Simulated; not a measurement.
## SiC (Moissanite, P6_3mc): mode 6 B1 against carriers, fitted and tested on a withheld row

System: SiC (Moissanite, P6_3mc), 2 C and 2 Si in the cell. Cell as run: a = 3.056, b = 3.056, c = 5.016 Å, angles 90.0, 90.0, 120.0°, 4 atoms. From the study “Free carriers and the phonons of SiC (Moissanite, P6_3mc)”.

Method: DFT LDA, scalar-relativistic, plane waves, PAW; PAW set soft_1. Settings shared by all rows: cutoff 420 eV. At 2 and 10 × 10²⁰ cm⁻³ the coarser mesh moves the optical modes by up to 0.83 cm⁻¹, a measure of the error left by the mesh there. The response is adiabatic: the carriers follow the ions at once. Where they cannot, as for a zone-centre mode faster than their scattering, measured shifts differ, and line shapes are not given here. The background stands for dopants without their size, scattering or local bonds, and the cell is that of the neutral crystal, although carriers also change the volume at rest, which would shift the modes as well. Spin-orbit coupling, which splits the valence bands that hold the holes, is left out.

Electrons count positive and holes negative; without the LO-TO term; modes are tracked from the neutral crystal by their patterns, and those within 0.3 cm⁻¹ of each other stand once; the cell of the neutral crystal is kept and the atoms are relaxed where symmetry leaves them free; all runs use 26×26×15 k points and Fermi-Dirac smearing of 0.03 eV.

Results; the value marked ? is withheld:

```csv
carriers (10²⁰ cm⁻³),mode 6 B1 (cm⁻¹)
-15,578.63
-10,584.92
-6,?
-4,593.22
-2,596.21
-1,597.76
0,599.32
```

Choose a law, fit it, and give the withheld mode 6 B1 (carriers = -6 10²⁰ cm⁻³).

**Law.** No simple law fixes the shift; it is smooth in the density once the band edge is well sampled, so an empirical parabola is fitted to the doped rows. In symbols, ω = c0 + c1 x + c2 x², x in 10²⁰ cm⁻³, with mode 6 B1 in cm⁻¹.

**Fit.** Least squares on 5 rows gives c0 = 599.294, c1 = 1.5629 and c2 = 0.01238.

```csv
carriers (10²⁰ cm⁻³),computed,fit,computed − fit
-15,578.63,578.636,-0.006
-10,584.92,584.903,0.017
-4,593.22,593.240,-0.020
-2,596.21,596.218,-0.008
-1,597.76,597.743,0.017
```

At x = -4 the slope c1 + 2 c2 x is 1.46 cm⁻¹ for each 10²⁰ cm⁻³.

**Prediction.** At carriers = -6 10²⁰ cm⁻³ the law predicts 590.362 cm⁻¹. The computed value is 590.35 cm⁻¹, 0.012 below the prediction (under 0.1 % of it). The row lies between fitted rows, so this is an interpolation. The miss is about equal to the rms residual of the fit, 0.015.

Wall times in the study that this comes from, which may hold more runs than are used here (LDA, SiC, 4 atoms, cutoff 420 eV), all on 4 threads of Arm Neoverse V2, shared host:

| run | charge | k-mesh | runs | wall time |
| --- | --- | --- | --- | --- |
| cell relaxation | 0 | 9×9×4 to 12×12×6 | 3 | 3.1 to 3.6 s each |
| relaxation of atoms | 0 to +0.06087 | 26×26×15 | 7 | 15 to 24 s each |
| DFPT phonons | 0 to +0.06087 | 21×21×12 to 26×26×15 | 9 | 61 s to 2.3 min each |

[Logs are printed without paths, hosts, clocks, repeated set-up lines and the standing remarks that a program may print on its own settings, such as how far it seeks lower states.]

[Hosts, paths, dates, database ids (printed as entryN), source tags and the programs' standing remarks are cut or masked in the printed files.]
